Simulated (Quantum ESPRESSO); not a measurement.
# GaP (F-43m): phonons by level of theory, part 4 of 4

Wanted: the same phonon run on GaP (F-43m) at several levels.

Quantum ESPRESSO 7.5; DFT LDA, scalar-relativistic, plane waves, PseudoDojo norm-conserving pseudopotentials.

So far, gap on the k-mesh (eV): step 2 (a first look) 1.50; step 3 (relaxation) 1.44; step 8 (relaxing the cell and atoms, PBE, PseudoDojo NC) 1.56; step 12 (a frozen mode, PBE, PseudoDojo NC) 1.49; step 14 (relaxation, PBEsol, PseudoDojo NC) 1.51.

## (16) Zone-centre response, PBEsol, PseudoDojo NC

Level of this step: DFT PBEsol, scalar-relativistic, plane waves, PseudoDojo norm-conserving pseudopotentials (Quantum ESPRESSO).

It starts from a fresh copy of the ground state of step 15.

Contents of ph.in:

```
phonons
&INPUTPH
  prefix = 'x'
  outdir = './tmp'
  fildyn = 'g.dyn'
  tr2_ph = 1.0d-18
  epsil  = .true.
/
0.000000000000 0.000000000000 0.000000000000
```

The run is started by

```bash
OMP_NUM_THREADS=1 mpirun -n 4 ph.x -nk 4 -in ph.in > ph.out
```

Output:

```text
[banners, grids, parts of the stress and lines that vanish by symmetry left out]
[banner, memory and clock lines left out]
Program PHONON v.7.5

[...]
Exchange-correlation= PBESOL
                           (   1   4  10   8   0   0   0)
[...]
kinetic-energy cut-off    =      80.0000  Ry
     charge density cut-off    =     320.0000  Ry
     convergence threshold     =      1.0E-18
[...]
Exchange-correlation= PBESOL
                           (   1   4  10   8   0   0   0)
[...]
q = (   0.0000000   0.0000000   0.0000000 )
     25 Sym.Ops. (with q -> -q+G )
     G cutoff =  428.2465  (  26301 G-vectors)     FFT grid: ( 45, 45, 45)
     number of k points=    29
[...]
Mode symmetry, T_d (-43m)  point group:
[...]
Dielectric constant
[...]
End of electric fields calculation
          Dielectric constant in cartesian axis
          (      11.627390892      -0.000000000      -0.000000000 )
[...]
Ey  (       -0.00000        2.11336       -0.00000 )
      Ez  (        0.00000       -0.00000        2.11336 )
           atom    2  P     Mean Z*:       -2.22969
      Ex  (       -2.22969        0.00000       -0.00000 )
      Ey  (        0.00000       -2.22969       -0.00000 )
      Ez  (       -0.00000       -0.00000       -2.22969 )
          Effective charges Sum: Mean:       -0.11633
[...]
Effective charges (d Force / dE) in cartesian axis with asr applied:
           atom    1  Ga    Mean Z*:        2.17152
[...]
atom    2  P     Mean Z*:       -2.17152
[...]
q = (    0.000000000   0.000000000   0.000000000 )
[...]
freq (    1) =      -0.392456 [THz] =     -13.090925 [cm-1]
     freq (    2) =      -0.392456 [THz] =     -13.090925 [cm-1]
     freq (    3) =      -0.392456 [THz] =     -13.090925 [cm-1]
     freq (    4) =      10.691806 [THz] =     356.640269 [cm-1]
     freq (    5) =      10.691806 [THz] =     356.640269 [cm-1]
     freq (    6) =      10.691806 [THz] =     356.640269 [cm-1]
[...]
Mode symmetry, T_d (-43m)  point group:
     freq (   1-   3) =        -13.1  [cm-1]   --> T_2  G_15 P_4   I+R
     freq (   4-   6) =        356.6  [cm-1]   --> T_2  G_15 P_4   I+R
```

The job ended after 3.6 min (4 MPI ranks of Arm Neoverse V1, shared host; 14 min of CPU time).

Read from the output:

| Property | Result |
| --- | --- |
| miss of the charge sum rule | 0.1163 e |
| largest acoustic frequency at the zone centre before the sum rule | -13.09 cm⁻¹ |
| highest optical zone-centre mode (no LO-TO term) | 356.6 cm⁻¹ |
| lowest optical zone-centre mode | 356.6 cm⁻¹ |
| mean high-frequency dielectric constant | 11.63 |
| largest Born charge in size (third of the trace) | 2.230 e |

Born charge (rows field, columns displacement), before the sum rule (e), principal values of the symmetric part by kind of site:

```tsv
atom	atoms with these values	low	middle	high	mean
Ga1	1	2.11	2.11	2.11	2.11
P2	1	-2.23	-2.23	-2.23	-2.23
```

In full for Ga1:

```
2.11 0.00 0.00
0.00 2.11 0.00
0.00 0.00 2.11
```

The acoustic modes at Γ come out as far as 13.1 cm⁻¹ from zero, where they should vanish, a sizeable error of basis and grid or of the response kernel of this functional; the Born charges miss their sum rule by 0.12 e, too much: mesh or cutoff is short for the field response.

## (17) Zone-centre analysis, PBEsol, PseudoDojo NC

Contents of dynmat.in:

```
&INPUT
  fildyn = 'g.dyn'
  asr    = 'simple'
  fileig = 'dynmat.eig'
  lperm  = .true.
/
```

The run is started by

```bash
dynmat.x -in dynmat.in > dynmat.out
```

Output:

```text
[banners, grids, parts of the stress and lines that vanish by symmetry left out]
[banner, memory and clock lines left out]
Program DYNMAT v.7.5

     Reading Dynamical Matrix from file g.dyn
     ...Force constants read
     ...epsilon and Z* read
     A direction for q was not specified:TO-LO splitting will be absent

     Polarizability (A^3 units)
     multiply by 0.220145 for Clausius-Mossotti correction
        34.029887   -0.000000   -0.000000
        -0.000000   34.029887    0.000000
[...]
IR activities are in (D/A)^2/amu units

# mode   [cm-1]    [THz]      IR
    1      0.00    0.0000    0.0000
    2      0.00    0.0000    0.0000
    3      0.00    0.0000    0.0000
    4    356.75   10.6950    5.0727
    5    356.75   10.6950    5.0727
    6    356.75   10.6950    5.0727

Electronic dielectric permittivity tensor (relative, adimensional)
[...]
... with zone-center polar mode contributions
[...]
0.000000   13.740054    0.000000
         0.000000    0.000000   13.740054
```

Run time: 0.45 s. Hardware: 1 thread.

Read from the output:

```
highest optical zone-centre mode (no LO-TO term) : 356.8 cm⁻¹
lowest optical zone-centre mode                  : 356.8 cm⁻¹
mean static dielectric constant                  : 13.74
```

Unit eigenvectors of the mass-weighted matrix after the sum rule; no LO-TO term. The modes at Γ (shares of kinetic energy by element, %):

```tsv
mode	frequency (cm⁻¹)	symmetry	Ga %	P %
1	0.0	acoustic	69	31
2	0.0	acoustic	69	31
3	0.0	acoustic	69	31
4	356.8	T2	31	69
5	356.8	T2	31	69
6	356.8	T2	31	69
```

With PBEsol and PseudoDojo NC the highest optical mode lies at 357 cm⁻¹, -2.3 % from the first level, in a cell 2.9 % larger.

## (18) A frozen mode, PBEsol, PseudoDojo NC

The atoms are moved along one mode, by 0.015 Å at most in any Cartesian component, and the restoring forces give its frequency without the response code: a check of the response kernel of this functional.

Contents of frozen.in:

```
&CONTROL
  calculation = 'scf'
  prefix      = 'x'
  outdir      = './tmp'
  pseudo_dir  = './pseudo'
  tprnfor     = .true.
/
&SYSTEM
  ibrav       = 0
  nat         = 2
  ntyp        = 2
  ecutwfc     = 80.0
  occupations = 'fixed'
  nbnd        = 11
/
&ELECTRONS
  conv_thr         = 1.0d-11
  mixing_beta      = 0.7
  electron_maxstep = 100
/
ATOMIC_SPECIES
 Ga     69.7230  Ga.upf
 P      30.9738  P.upf
CELL_PARAMETERS angstrom
     0.000000000    2.719805880    2.719805880
     2.719805880    0.000000000    2.719805880
     2.719805880    2.719805880    0.000000000
ATOMIC_POSITIONS crystal
 Ga    -0.001225002   0.001225002  -0.001225002
 P      0.252757550   0.247242450   0.252757550
K_POINTS automatic
 8 8 8 0 0 0
```

The run is started by

```bash
OMP_NUM_THREADS=1 mpirun -n 4 pw.x -nk 4 -in frozen.in > frozen.out
```

Output:

```text
[banners, grids, parts of the stress and lines that vanish by symmetry left out]
[banner, memory and clock lines left out]
Program PWSCF v.7.5

[...]
kinetic-energy cutoff     =      80.0000  Ry
     charge density cutoff     =     320.0000  Ry
     scf convergence threshold =      1.0E-11
[...]
Exchange-correlation= PBESOL
                           (   1   4  10   8   0   0   0)
[...]
4 Sym. Ops. (no inversion) found
[...]
number of k points=    95
[...]
c_bands:  1 eigenvalues not converged
[...]
End of self-consistent calculation
[...]
highest occupied, lowest unoccupied level (ev):     7.6653    9.0923
!    total energy              =    -166.60430420 Ry
[...]
convergence has been achieved in  11 iterations
[...]
atom    1 type  1   force =     0.00000000    0.00845366   -0.00000000
     atom    2 type  2   force =    -0.00000000   -0.00845366    0.00000000
     Total force =     0.011955     Total SCF correction =     0.000000

     XML data file, charge density, pseudopotentials, collected wavefunctions
```

Run time: 23 s. Hardware: 4 MPI ranks.

Numbers from this step:

* gap on the k-mesh: 1.427 eV
* frequency from the forces: 356.7 cm⁻¹
* frequency from linear response: 356.8 cm⁻¹

The forces give 356.7 cm⁻¹ against 356.8 cm⁻¹ from linear response after the sum rule.

## (19) Modes along a direction of q (0 0 1)

Contents of dynmat.in:

```
&INPUT
  fildyn = 'g.dyn'
  asr    = 'simple'
  fileig = 'dynmat.eig'
  q(1)   = 0.0
  q(2)   = 0.0
  q(3)   = 1.0
/
```

The run is started by

```bash
dynmat.x -in dynmat.in > dynmat.out
```

Output:

```text
[banner, memory and clock lines left out]
Program DYNMAT v.7.5

     Reading Dynamical Matrix from file g.dyn
     ...Force constants read
     ...epsilon and Z* read

     Polarizability (A^3 units)
     multiply by 0.220145 for Clausius-Mossotti correction
        34.029887   -0.000000   -0.000000
        -0.000000   34.029887    0.000000
        -0.000000    0.000000   34.029887

     IR activities are in (D/A)^2/amu units

# mode   [cm-1]    [THz]      IR
    1     -0.00   -0.0000    0.0000
    2      0.00    0.0000    0.0000
    3      0.00    0.0000    0.0000
    4    356.75   10.6950    5.0727
    5    356.75   10.6950    5.0727
    6    387.81   11.6261    5.0727
```

Run time: 0.45 s. Hardware: 1 thread.

Read from the output:

```yaml
highest_mode_moved_by_the_lo_to_term: 387.8 cm⁻¹
```

Zone-centre frequencies as printed; negative means imaginary. Modes:

```tsv
mode	frequency (cm⁻¹)
1	0
2	0
3	0
4	356.8
5	356.8
6	387.8
```

The field moves one mode, from 357 to 388 cm⁻¹; the others stay.

## (20) All levels side by side

Simple sum rule. Levels:

```tsv
functional	potentials	ecutwfc (Ry)	k mesh	volume (Å³/atom)	pressure (GPa)	gap (eV)	optical mode 1 (cm⁻¹)	optical mode 2 (cm⁻¹)	optical mode 3 (cm⁻¹)	mean ε∞	CPU time (s)
LDA	PseudoDojo norm-conserving	80	8x8x8	19.55	-0.03	1.438	365.2	365.2	365.2	11.59	834.7
PBE	PseudoDojo norm-conserving	80	8x8x8	20.89	-0.02	1.559	344.9	344.9	344.9	11.72	880.8
PBEsol	PseudoDojo norm-conserving	80	8x8x8	20.12	-0.03	1.506	356.8	356.8	356.8	11.63	889.8
```

## (21) Summary of results

| Item | Value |
| --- | --- |
| space group after relaxation | F-43m |
| volume per atom | 19.5 Å³ |
| gap on the k-mesh | 1.44 eV |
| highest optical zone-centre mode (no LO-TO term) | 365.2 cm⁻¹ |
| highest mode moved by the LO-TO term (probably not converged in the k mesh) | 394.7 cm⁻¹ |
| mean high-frequency dielectric constant (probably not converged in the k mesh) | 11.6 |
| largest Born charge in size (third of the trace) (probably not converged in the k mesh) | 2.16 e |
| mean static dielectric constant (probably not converged in the k mesh) | 13.5 |
| imaginary optical modes at the zone centre, first level (no q mesh in this session) | none |
| highest listed optical mode, LDA with PseudoDojo NC | 365.2 cm⁻¹ |
| highest listed optical mode, PBE with PseudoDojo NC | 344.9 cm⁻¹ |
| highest listed optical mode, PBEsol with PseudoDojo NC | 356.8 cm⁻¹ |

Counted from their means, the levels span 6.7 % in volume and 5.7 % in the highest listed mode. Levels with a larger cell give a softer mode. At the LDA level the optical modes of GaP (F-43m) at the zone centre (no LO-TO term) lie at 365 cm⁻¹. Along the directions run, the highest mode that the macroscopic field moves lies at 395 cm⁻¹. Lattice motion raises the mean dielectric constant from 11.59 to 13.53. The Born charges miss their sum rule by 0.12 e, a sign that the k mesh or the cutoff is short for the field response. ε∞, the Born charges and what follows from them are probably not converged in the k mesh. The Lyddane-Sachs-Teller relation holds: (ωLO/ωTO)² is 1.17 and ε₀/ε∞ is 1.17. These are harmonic frequencies at zero temperature: anharmonic shifts and linewidths and thermal expansion are left out.

Comparison with the measured values:

```
                         quantity  measured  LDA PseudoDojo norm-conserving, Quantum ESPRESSO  PBE PseudoDojo norm-conserving, Quantum ESPRESSO  PBEsol PseudoDojo norm-conserving, Quantum ESPRESSO
   Raman mode, TO at Gamma (cm⁻¹)     367.3                                      365 (-0.6 %)                                      345 (-6.1 %)                                         357 (-2.9 %)
infrared mode, TO at Gamma (cm⁻¹)     366.3                                      365 (-0.3 %)                                      345 (-5.8 %)                                         357 (-2.6 %)
```

Measured values from arxiv:2105.06662 (2021).

How well it matches: The Raman mode is off by -0.6 % at LDA PseudoDojo norm-conserving, Quantum ESPRESSO: good agreement. The infrared mode is off by -0.3 % at LDA PseudoDojo norm-conserving, Quantum ESPRESSO: good agreement. The grades are ours: good and fair within 3 and 7 % for the Raman mode and 3 and 7 % for the infrared mode. For Raman mode and infrared mode the calculation has a static lattice, without zero-point motion or thermal expansion (measured at up to 300 K). Limits of convergence are named above.

[Host names and launcher messages were left out of these logs when they were recorded.]

[Logs are printed without paths, hosts, clocks, repeated set-up lines and the standing remarks that a program may print on its own settings, such as how far it seeks lower states.]

[Hosts, paths, dates, database ids (printed as entryN), source tags and the programs' standing remarks are cut or masked in the printed files.]
